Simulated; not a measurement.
# Bands by layer and vacuum level of bilayer ZrBrN, part 5 of 5

How far below the vacuum do the levels of bilayer ZrBrN lie, and where along the normal do they sit?

DFT, LDA, plane-wave PAW, default files, scalar-relativistic.

So far. Step 5 (A slab without images along the normal): The ionisation potential, upper vacuum level less the lowest empty level (Kohn–Sham affinity) and gap on the k-mesh move by 0.00 eV at most against the base run, so this change doesn't matter for them. Step 6 (Constant-energy maps): In the map at -0.30 eV the intensity peaks 0.14 Å⁻¹ from the map's centre (the map runs past the first zone), and 23 % of the points pass 30 % of that peak; the grid step of 0.14 Å⁻¹ is coarse against sharp contours.

## 7. Other settings

This step: DFT, LDA, plane-wave PAW, default files, scalar-relativistic; changed: scf.initial_density.chi_scale = 0.0.

Other settings are tried.

Input file input.yaml:

```yaml
crystal:
  lattice:
    - [3.5410149202, 0.0, 0.0]
    - [0.0, 4.0373725428, 0.0]
    - [0.0, 0.0, 29.7917]
  atoms:
    - { symbol: Br, position: [0.5, 0.5, 0.7344270539] }
    - { symbol: Zr, position: [0.0, 0.5, 0.6656412905] }
    - { symbol: "N", position: [0.0, 0.0, 0.6456330937] }
    - { symbol: "N", position: [0.5, 0.5, 0.6267161728] }
    - { symbol: Zr, position: [0.5, 0.0, 0.6067361851] }
    - { symbol: Br, position: [0.0, 0.0, 0.5382130222] }
    - { symbol: Br, position: [0.5, 0.5, 0.4617869778] }
    - { symbol: Zr, position: [0.0, 0.5, 0.3932638149] }
    - { symbol: "N", position: [0.0, 0.0, 0.3732838272] }
    - { symbol: "N", position: [0.5, 0.5, 0.3543669063] }
    - { symbol: Zr, position: [0.5, 0.0, 0.3343587095] }
    - { symbol: Br, position: [0.0, 0.0, 0.2655729461] }
kpoints:
  mp_grid: { grid: [8, 6, 1] }
scf:
  occupations: { method: fermi_dirac, width: 0.02 }
  n_extra_bands: 14
  initial_density: { chi_scale: 0.0 }
hamiltonian:
  xc: lda
  pseudopotentials: { kind: paw }
output:
  forces: true
  write_potential: true
  volumetric_format: []
  dos:
    projected: true
    de: 0.05
    e_range: [-30, 12]
    method: { smearing: { sigma: 0.12, scheme: gaussian } }
```

The run is started by

```
$ dft run input.yaml --threads 4 --pin off --max-ram 12288MiB --backend cpu --events-out ev --progress --plain --runs-dir out
```

Numbers of over 12 decimals in the logs are rounded to 6 here.

What it wrote:

```text
[...]
Crystal: 12 atoms, lattice volume = 425.914 Å³
Basis set: ecut = 420 eV, 8257 PW (Γ)
Bands: 62, of which v1, the nominal top of the filled ones, is band 48 counted from 1 (47 counted from 0)
Symmetry: 8 space group operations
[...]
k-points: 20 of 48
[...]
SCF iter   1: F=—  HF=-28616.297092 eV  |F-HF|=—  |Δ(HF+E_count)|=         —  Δρ=9.58e-2  dr2=5.94e1  ethr=3.10e-3  ⟨swp⟩=8.7  Hψ=6068  notcnv=0  defer=24
[...]
SCF iter  11: F=-28601.142794 eV  HF=-28601.142794 eV  |F-HF|=6.73e-8  |Δ(HF+E_count)|=   3.54e-8  Δρ=3.81e-6  dr2=7.97e-8  ethr=1.04e-10  ⟨swp⟩=25.4  Hψ=12265  notcnv=0
SCF 1 converged in 11 iterations: F = -28601.142794 eV  dr2 = 7.97e-8
[...]
SCF converged after 11 iterations
Free energy (F): -28601.142794 eV
[...]
Internal energy: -28601.142794 eV  (E = F + TS)
E sigma→0 (E₀):  -28601.142794 eV
Fermi energy:    2.040182 eV
[...]
--- Forces (eV/Å), atoms counted from 1 ---
  atom   1  Br     0.00000000     0.00000000     0.12583938
  atom   2  Zr     0.00000000     0.00000000     0.07150415
  atom   3  N      0.00000000     0.00000000     0.00505442
  atom   4  N      0.00000000     0.00000000     0.01296789
  atom   5  Zr     0.00000000     0.00000000     0.01748395
  atom   6  Br     0.00000000     0.00000000    -0.02091509
  atom   7  Br     0.00000000     0.00000000     0.02091509
  atom   8  Zr     0.00000000     0.00000000    -0.01748395
  atom   9  N      0.00000000     0.00000000    -0.01296789
  atom  10  N      0.00000000     0.00000000    -0.00505442
  atom  11  Zr     0.00000000     0.00000000    -0.07150415
  atom  12  Br     0.00000000     0.00000000    -0.12583938
  max |Σ_I F_I| component: 2.78e-17 eV/Å
--- Band table (eV; the first three rows and the last of 20) ---
  k-point 0: bands = [... 44 lower, 0.5435, 0.7263, 1.1061, 1.1668, 2.9264, 2.9267, 4.3270, 4.3659, ... 10 higher]
  k-point 1: bands = [... 44 lower, 0.3269, 0.4825, 0.8203, 0.8386, 3.6137, 3.6271, 4.2339, 4.2852, ... 10 higher]
  k-point 2: bands = [... 44 lower, 0.1383, 0.1732, 0.1829, 0.2417, 4.1418, 4.1492, 4.2145, 4.3134, ... 10 higher]
  k-point 19: bands = [... 44 lower, -0.4719, -0.4719, -0.4655, -0.4655, 4.2349, 4.2349, 4.2533, 4.2533, ... 10 higher]
```

It took 9.7 s on 4 threads of Intel Xeon Platinum 8488C (Sapphire Rapids), shared host; peak memory 1.2 GiB.

Residual by cycle:

cycle, log10 residual and a bar from the least value:
```
        1        1.8 ##############################
        2        0.8 ###########################
        3       -0.1 ########################
        4       -0.6 ######################
        5       -1.6 ###################
        6       -3.1 ##############
        7       -4.1 ##########
        8       -4.7 ########
        9       -5.8 #####
       10       -6.6 ##
       11       -7.1
```

The setting was moved on purpose (scf.initial_density.chi_scale = 0.0), yet the run converged, and its energy lies within 1 meV an atom of the base run's, at the same geometry.

The two runs compared:

```
                                                                quantity   this run  sound run  difference
                                                        free energy (eV)  -28601.14  -28601.14      3.7e-8
                                            energy at zero smearing (eV)  -28601.14  -28601.14      3.7e-8
                                                       Fermi energy (eV)     2.0402     2.0400      1.8e-4
                                                  gap on the k-mesh (eV)     1.7596     1.7597     -4.1e-5
                                   ionisation potential, upper face (eV)     6.4791     6.4795     -4.0e-4
upper vacuum level less the lowest empty level (Kohn–Sham affinity) (eV)     4.7194     4.7199     -5.0e-4
                                   ionisation potential, lower face (eV)     6.4791     6.4795     -4.0e-4
```

## 8. Summary of results

```yaml
ionisation_potential: 6.48 eV
electron_affinity_kohn_sham: 4.72 eV
```

What this shows: The valence top of bilayer ZrBrN lies 6.48 eV below the vacuum and the lowest empty level 4.72 eV. The gap on the path is direct at Γ. The scalar-relativistic gap is 0.24 eV wider than in the crystal as given, the usual direction, since the bands that disperse along the stacking narrow in few sheets; relaxation of the sheet may add to it. At 21.2 eV the valence spectrum has its highest listed peaks within 10.8 eV at 1.6 eV (Br 4p) and 3.5 eV (mixed, Zr 4d leading). At 1486.7 eV the valence spectrum has its highest listed peaks within 13 eV at 1.6 eV (Br 4p) and 2.6 eV (Br 4p), and the deeper Zr 4p line at 26.2 eV is higher still (without the spin–orbit splitting that a measurement shows). The shell named is the one with most of the intensity, cross sections included, not always the one with most states there. In the main run, from 1486.7 eV towards hard X-rays the Br 4s share grows by 14 points, as its cross section falls more slowly with photon energy than those of the shells it gains on. With Coulomb interaction cut along the normal, the ionisation potential stays within 0.02 eV. The affinity uses the Kohn–Sham gap, which is too small, so the true affinity is lower and the true ionisation potential usually higher.

[Logs are printed without paths, hosts, clocks, repeated set-up lines and the standing remarks that a program may print on its own settings, such as how far it seeks lower states.]

[Hosts, paths, dates, database ids (printed as entryN), source tags and the programs' standing remarks are cut or masked in the printed files.]

[Maps of the electrostatic potential energy from the program leave out the sawtooth potential of an applied field or a dipole correction, so their vacuum need not be flat; work functions include it.]
